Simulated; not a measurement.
# Moving the knobs of a GW run on SnS2 (P6_3mc)

A base run on SnS2 (P6_3mc), then changed inputs.

Method: G0W0 on LDA, plane waves, PAW; PAW set soft_1.

**1. The starting structure**

Symmetry: P6_3mc, No. 186, hexagonal system. The conventional cell has a = 3.676 Å, b = 3.676 Å, c = 12.339 Å, α = 90.00°, β = 90.00°, γ = 120.00°. Nearest to Sn lie 6 S at 2.58 Å. Nearest to S lie 3 Sn at 2.58 Å. S has 3 Sn at 2.58 Å nearest. Farther neighbours and most contacts between anions are not listed.

The cell and positions are those that the Materials Project relaxed with its own functionals (PBE, PBE+U or r2SCAN), kept fixed. This is not the form that SnS2 usually takes at ambient conditions.

**2. The base run: 6×6×2 mesh, 497 empty bands, screening to 132 eV, PAW set soft_1 files**

G0W0 replaces the xc potential by the self-energy, built once from these orbitals. Only a window of levels is corrected, while the sums run over the empty bands that the input names. This step takes PAW set soft_1 files.

The input, input.yaml:

```yaml
crystal:
  lattice:
    - [3.6758468805, 0.0, 0.0]
    - [-1.8379234402, 3.1833767789, 0.0]
    - [0.0, 0.0, 12.33894862]
  atoms:
    - { symbol: Sn, position: [0.33333333, 0.66666667, 0.62501007] }
    - { symbol: Sn, position: [0.66666667, 0.33333333, 0.12501007] }
    - { symbol: S, position: [0.66666667, 0.33333333, 0.74340412] }
    - { symbol: S, position: [0.33333333, 0.66666667, 0.24340412] }
    - { symbol: S, position: [0.0, 0.0, 0.00658781] }
    - { symbol: S, position: [0.0, 0.0, 0.50658781] }
kpoints:
  mp_grid: { grid: [6, 6, 2] }
hamiltonian:
  xc: lda
  pseudopotentials: { kind: paw, paw: { folder: soft_1 }, xc_functional: pbe }
scf:
  occupations: { method: fixed }
gw:
  n_empty_bands: 497
  ecut_chi: 132
  qp_bands: [v2, c2]
  qp_kpoints: band_edges
  screening: { model: contour_deformation }
```

Started as:

```console
$ dft run input.yaml --threads 4 --pin off --max-ram 138240MiB --backend cuda --events-out ev --progress --plain --runs-dir out --devices 1 --max-vram 26GiB
```

Numbers of over 12 decimals in the logs are rounded to 6 here.

Log:

```text
GPUs: using 1 of 1 available (devices: 1).
Engine: dft, x86_64-unknown-linux-gnu
Pseudopotentials: kind: paw
Pseudopotential: Sn, paw, valence charge 14, recommended cutoff 420 eV (normal), soft_1/Sn.paw
Pseudopotential: S, paw, valence charge 6, recommended cutoff 420 eV (normal), soft_1/S.paw
Functional definition: SPW92
  exchange = slater_x
  correlation = pw_c
device memory: the entry about to start is reckoned to put 1.2 GiB on a device that reports 51.3 GiB free (of which the cap on the GPU budget leaves the run 26.0 GiB)
GPU FFT provider: cuFFT
GPU libraries: cuBLAS 13.8.2, cuFFT 12.4.0, cuSOLVER 12.3.4
Crystal: 6 atoms, lattice volume = 144.386 Å³
Basis set: ecut = 420 eV, 2837 PW (Γ)
Bands: 32, of which v1, the nominal top of the filled ones, is band 26 counted from 1 (25 counted from 0)
Symmetry: 12 space group operations
Space group: P63mc (ITA 186), of the structure as read, at distance tolerance 5.2e-5 Å
k-points: 14 of 72
Non-local potential: Sn, projectors of the file, l = 0: 2, l = 1: 2, l = 2: 2, l = 3: 1
Non-local potential: S, projectors of the file, l = 0: 2, l = 1: 2, l = 2: 1
PAW form: soft (Blöchl's): semilocal exchange-correlation on the pseudo side does not see the compensation charge
PAW frozen core: Sn, regenerated for the run's functional, and the local potential with it (the file was generated under x = pbe(κ = 0.804, μ = 0.219515), c = pbe(β = 0.066725))
PAW frozen core: S, regenerated for the run's functional, and the local potential with it (the file was generated under x = pbe(κ = 0.804, μ = 0.219515), c = pbe(β = 0.066725))
PAW one-centre angular grid: Sn, 590 points (default); XC on 64 Gauss nodes
PAW one-centre angular grid: S, 110 points (default); XC on 64 Gauss nodes
Initial density: superposition of atomic densities (chi_scale 0.1, normalization cell, long waves kept (reshape's long-wave potential 0.10 eV rms))
Initial wavefunctions: pseudopotential atomic-orbital guess
GPU buffer pool allocated for 56250 grid points (all kernels)
GPU transforms: local potential and band sums: pruned to the plane-wave sphere, on 25×25×90
Functional: x = slater, c = lda
SCF iter   1: F=—  HF=-15240.136771 eV  |F-HF|=—  |Δ(HF+E_count)|=         —  Δρ=2.89e-2  dr2=1.66e0  ethr=3.10e-3  ⟨swp⟩=4.9  Hψ=1873  notcnv=0  defer=56
preconditioner: auto → Resta (q_TF=auto, 2.301 Å⁻¹)  ε∞=3.1  [insulator: Δε(μ)=1.400 eV  Ē_g=15.520 eV  n_scr=38 (ndim 8)  ℏωp=22.3 eV  f_vac=0.025  ε∞_Penn≈3.1]
SCF iter   2: F=—  HF=-15239.693899 eV  |F-HF|=—  |Δ(HF+E_count)|=   4.43e-1  Δρ=1.45e-2  dr2=3.19e-1  ethr=3.10e-3  ⟨swp⟩=2.2  Hψ=623  notcnv=0  defer=56
SCF iter   3: F=—  HF=-15239.623108 eV  |F-HF|=—  |Δ(HF+E_count)|=   7.08e-2  Δρ=3.04e-3  dr2=1.18e-2  ethr=6.14e-4  ⟨swp⟩=2.6  Hψ=633  notcnv=0  defer=56
[...]
E_vxc        = -491.024591  (∫ρ·V_xc dr)
  E_paw        = -10762.750026  (= ΣΔE_a)
  E_vpaw       = -698.311759  (= ΣTr[D̂ρ^β])
  E_aug_tail   = 0.000556  (compensation charges beyond the density's cutoff)
  E_ewald      = -3003.013266
  E_core_change = 1.462573  (= ΣΔE_core)
  E_smearing   = -0.000000  (= −TS)
  E_closure    = -0.000000  (closes the sum)
  Σ components = -15239.621466   (vs F -15239.621466, Δ=0.00e0)
--- Band table (eV; the first three rows and the last of 14) ---
  k-point 0: bands = [... 22 lower, 5.1897, 5.2648, 5.2648, 5.3483, 7.1626, 8.1824, 8.9065, 8.9878, ... 2 higher]
  k-point 1: bands = [... 22 lower, 5.2300, 5.2300, 5.2300, 5.2300, 7.7707, 7.7707, 8.9464, 8.9464, ... 2 higher]
  k-point 2: bands = [... 22 lower, 4.3551, 5.2677, 5.3497, 5.3927, 8.1044, 8.2239, 9.7028, 10.0124, ... 2 higher]
  k-point 13: bands = [... 22 lower, 4.7233, 4.7233, 4.7249, 4.7249, 7.9310, 7.9310, 11.4106, 11.4106, ... 2 higher]
--- G₀W₀: contour deformation, 7 samples at zero and on the imaginary axis and 1 off it, 72 q-points, 497 empty bands' worth ---
  eigenvalues of the whole cell's RPA ε∞ on this k-mesh (on a slab, of 1 + 4πα/V) = 5.0823, 8.5891, 8.5891; static W/v taken at q = 0 is 0.130023
  bands read: the sum over 523 bands ends inside a degenerate multiplet in 9 slots, whose members it reads at an even weight; the widest, k=1: bands 523 to 526 (counted from 1) at 1/4 each
  gw.qp_kpoints: band_edges: 13 of 14 stored k-points solved, in 1 pass; an edge of the gap read off the rows below is read off those points alone
    valence top: of the k-points left out ik 13 came nearest to being solved in a further pass, in band 26 (counted from 1, as in the quasiparticle table): it holds the edge there only if its correction is more favourable than any solved in that band by at least 0.660 eV; those differ by 0.100 eV
    conduction bottom: of the k-points left out ik 13 came nearest to being solved in a further pass, in band 28 (counted from 1, as in the quasiparticle table): it holds the edge there only if its correction is more favourable than any solved in that band by at least 1.300 eV; those differ by 0.078 eV
    ik  band        ε_KS         Σx   Σc(E_QP)       V_xc       Z   E_QP_lin       E_QP  E_QP is
     0    25      5.2648   -18.2745     1.7298   -16.1260  0.7309     4.8423     4.8462  root
     0    26      5.3483   -18.2726     2.1293   -15.6237  0.7281     4.8228     4.8289  root
     0    27      7.1626   -11.5570    -3.4855   -15.5629  0.7783     7.6859     7.6830  root
     0    28      8.1824   -12.1808    -3.8182   -16.5601  0.7613     8.7499     8.7435  root
     1    25      5.2300   -18.2511     1.7477   -16.0839  0.7303     4.8065     4.8105  root
     1    26      5.2300   -18.2511     1.7477   -16.0839  0.7303     4.8065     4.8105  root
     1    27      7.7707   -12.1779    -3.5600   -16.2544  0.7674     8.2911     8.2872  root
     1    28      7.7707   -12.1779    -3.5600   -16.2544  0.7674     8.2911     8.2872  root
[...]
12    25      4.6840   -17.5584     2.2237   -14.8396  0.7170     4.1804     4.1890  root
    12    26      5.0821   -18.1017     2.0867   -15.5176  0.7243     4.5784     4.5848  root
    12    27      8.0030   -11.3323    -3.8466   -15.7305  0.7482     8.5610     8.5545  root
    12    28      8.0030   -11.3323    -3.8466   -15.7305  0.7482     8.5610     8.5545  root
[key lines of the parts left out:]
SCF converged after 9 iterations
Free energy (F): -15239.621466 eV
Fermi energy:    5.398143 eV
```

The job ended after 30 s (1 × NVIDIA H100 80GB HBM3 (shared by 3 runs) with 4 threads of AMD EPYC 7R13 (Zen 3), shared host; peak memory 2 GiB).

In the SCF lines HF is the Harris–Foulkes energy and dr2 the Hartree energy of the density residual, in eV; the loop may stop once dr2 is under the threshold and the program's other checks hold. Hψ counts applications of the Hamiltonian.

Numbers from this step:

```
bands summed                                 : 523
RPA ε∞ on this mesh (eigenvalues)            : 5.082, 8.589, 8.589
plane waves in the screening matrix          : 497
q-points in the mesh                         : 72
G0W0 gap on the mesh                         : 2.150 eV
k of the valence top                         : 0, 0.1667, 0
k of the conduction bottom                   : 0, -0.5, 0
starting gap on the mesh                     : 1.229 eV
Z at the valence top                         : 0.7325
Z at the conduction bottom                   : 0.7707
least direct G0W0 gap on the computed points : 2.373 eV
```

The gap on the mesh goes from 1.23 eV to 2.15 eV, a correction of +0.92 eV. Between the two edge states, bare exchange in place of the xc potential would open the gap by 6.00 eV, and correlation takes back 5.09 eV.

**3. Variant: wider window of levels**

Edit input.yaml of step 2 so:

```diff
@@ -20,6 +20,6 @@
 gw:
-  n_empty_bands: 497
-  ecut_chi: 132
-  qp_bands: [v2, c2]
-  qp_kpoints: band_edges
+  n_empty_bands: 327
+  ecut_chi: 100
+  qp_bands: [v8, c4]
+  qp_kpoints: [[0, 0, 0]]
   screening: { model: contour_deformation }
```

Log:

```text
GPUs: using 1 of 1 available (devices: 1).
[...]
GPU FFT provider: cuFFT
GPU libraries: cuBLAS 13.8.2, cuFFT 12.4.0, cuSOLVER 12.3.4
Crystal: 6 atoms, lattice volume = 144.386 Å³
Basis set: ecut = 420 eV, 2837 PW (Γ)
Bands: 32, of which v1, the nominal top of the filled ones, is band 26 counted from 1 (25 counted from 0)
[... 1 set-up line as in the run before ...]
[...]
k-points: 14 of 72
[...]
GPU buffer pool allocated for 56250 grid points (all kernels)
[...]
SCF iter   1: F=—  HF=-15240.136771 eV  |F-HF|=—  |Δ(HF+E_count)|=         —  Δρ=2.89e-2  dr2=1.66e0  ethr=3.10e-3  ⟨swp⟩=4.9  Hψ=1873  notcnv=0  defer=56
[...]
SCF iter   9: F=-15239.621466 eV  HF=-15239.621466 eV  |F-HF|=3.34e-8  |Δ(HF+E_count)|=   1.59e-7  Δρ=3.93e-6  dr2=4.69e-8  ethr=1.92e-10  ⟨swp⟩=11.2  Hψ=2191  notcnv=0
SCF 1 converged in 9 iterations: F = -15239.621466 eV  dr2 = 4.69e-8
[...]
NSCF: frozen V_eff on 14 k-points, pencils in batches of 32, up to order 128
[...]
NSCF: frozen V_eff on 14 k-points
G₀W₀ screening: q 1/14
[... further progress lines ...]
SCF converged after 9 iterations
Free energy (F): -15239.621466 eV
[...]
Internal energy: -15239.621466 eV  (E = F + TS)
E sigma→0 (E₀):  -15239.621466 eV
Fermi energy:    5.398143 eV
[...]
--- Band table (eV; the first three rows and the last of 14) ---
  k-point 0: bands = [... 22 lower, 5.1897, 5.2648, 5.2648, 5.3483, 7.1626, 8.1824, 8.9065, 8.9878, ... 2 higher]
  k-point 1: bands = [... 22 lower, 5.2300, 5.2300, 5.2300, 5.2300, 7.7707, 7.7707, 8.9464, 8.9464, ... 2 higher]
  k-point 2: bands = [... 22 lower, 4.3551, 5.2677, 5.3497, 5.3927, 8.1044, 8.2239, 9.7028, 10.0124, ... 2 higher]
  k-point 13: bands = [... 22 lower, 4.7233, 4.7233, 4.7249, 4.7249, 7.9310, 7.9310, 11.4106, 11.4106, ... 2 higher]
[...]
0    19      4.7853   -18.0232     2.1019   -15.5992  0.7317     4.4608     4.4632  root
     0    20      4.8482   -18.0386     2.0547   -15.6667  0.7334     4.5287     4.5310  root
     0    21      4.8482   -18.0386     2.0547   -15.6667  0.7334     4.5287     4.5310  root
     0    22      5.1897   -18.2266     1.8944   -16.0359  0.7308     4.8914     4.8933  root
     0    23      5.1897   -18.2266     1.8944   -16.0359  0.7308     4.8914     4.8933  root
     0    24      5.2648   -18.2745     1.8556   -16.1260  0.7324     4.9701     4.9719  root
     0    25      5.2648   -18.2745     1.8556   -16.1260  0.7324     4.9701     4.9719  root
     0    26      5.3483   -18.2726     2.2577   -15.6237  0.7294     4.9539     4.9572  root
     0    27      7.1626   -11.5570    -3.3552   -15.5629  0.7794     7.8182     7.8133  root
     0    28      8.1824   -12.1808    -3.6804   -16.5601  0.7625     8.8918     8.8813  root
     0    29      8.9065    -7.9796    -4.0870   -12.6851  0.7884     9.5311     9.5250  root
     0    30      8.9878    -8.2303    -4.1119   -12.9710  0.7872     9.6233     9.6166  root
```

It took 16 s on 1 × NVIDIA H100 80GB HBM3 (shared by 3 runs) with 4 threads; peak memory 1.4 GiB; 24 s of CPU time.

Absolute levels on the run's own zero. QP, by row:

```csv
k index,band,KS (eV),Sigma_x (eV),Sigma_c (eV),Vxc (eV),Z,QP linearised (eV),QP (eV),source,doubts
0,19,4.785,-18.02,2.102,-15.6,0.7317,4.461,4.463,root,
0,20,4.848,-18.04,2.055,-15.67,0.7334,4.529,4.531,root,
0,21,4.848,-18.04,2.055,-15.67,0.7334,4.529,4.531,root,
0,22,5.19,-18.23,1.894,-16.04,0.7308,4.891,4.893,root,
0,23,5.19,-18.23,1.894,-16.04,0.7308,4.891,4.893,root,
0,24,5.265,-18.27,1.856,-16.13,0.7324,4.97,4.972,root,
0,25,5.265,-18.27,1.856,-16.13,0.7324,4.97,4.972,root,
0,26,5.348,-18.27,2.258,-15.62,0.7294,4.954,4.957,root,
0,27,7.163,-11.56,-3.355,-15.56,0.7794,7.818,7.813,root,
0,28,8.182,-12.18,-3.68,-16.56,0.7625,8.892,8.881,root,
0,29,8.906,-7.98,-4.087,-12.69,0.7884,9.531,9.525,root,
0,30,8.988,-8.23,-4.112,-12.97,0.7872,9.623,9.617,root,
```

Against the base:

```csv
setting,base,variant
empty bands,497,327
screening cutoff (eV),132,100
levels asked,v2 to c2,v8 to c4
points asked,band edges,"[[0, 0, 0]]"
```

**4. Summary of results**

```
base                   : 2.15 eV, 30 s
wider window of levels : direct gap at the listed points 2.84 eV, 16 s
```

**Reading.** Wider window of levels: only the listed points were computed; the least direct gap there is 2.84 eV, with empty bands, screening cutoff, levels asked and points asked changed against the base. All runs here use a coarse mesh and modest cutoffs; they test settings and are not final values. The many-body steps are scalar-relativistic: spin-orbit coupling is not in them.

[Paths, hosts, dates, memory and timing lines, banners, echoed tables and standing remarks are left out of the program output.]

[Logs are printed without paths, hosts, clocks, repeated set-up lines and the standing remarks that a program may print on its own settings, such as how far it seeks lower states.]

[Runs of the session that timed out or met a known fault of the program may be left out.]

[Cells called generated may have been cut or substituted from an entry of the Crystallography Open Database or the Materials Project.]

[Hosts, paths, dates, database ids (printed as entryN), source tags and the programs' standing remarks are cut or masked in the printed files.]
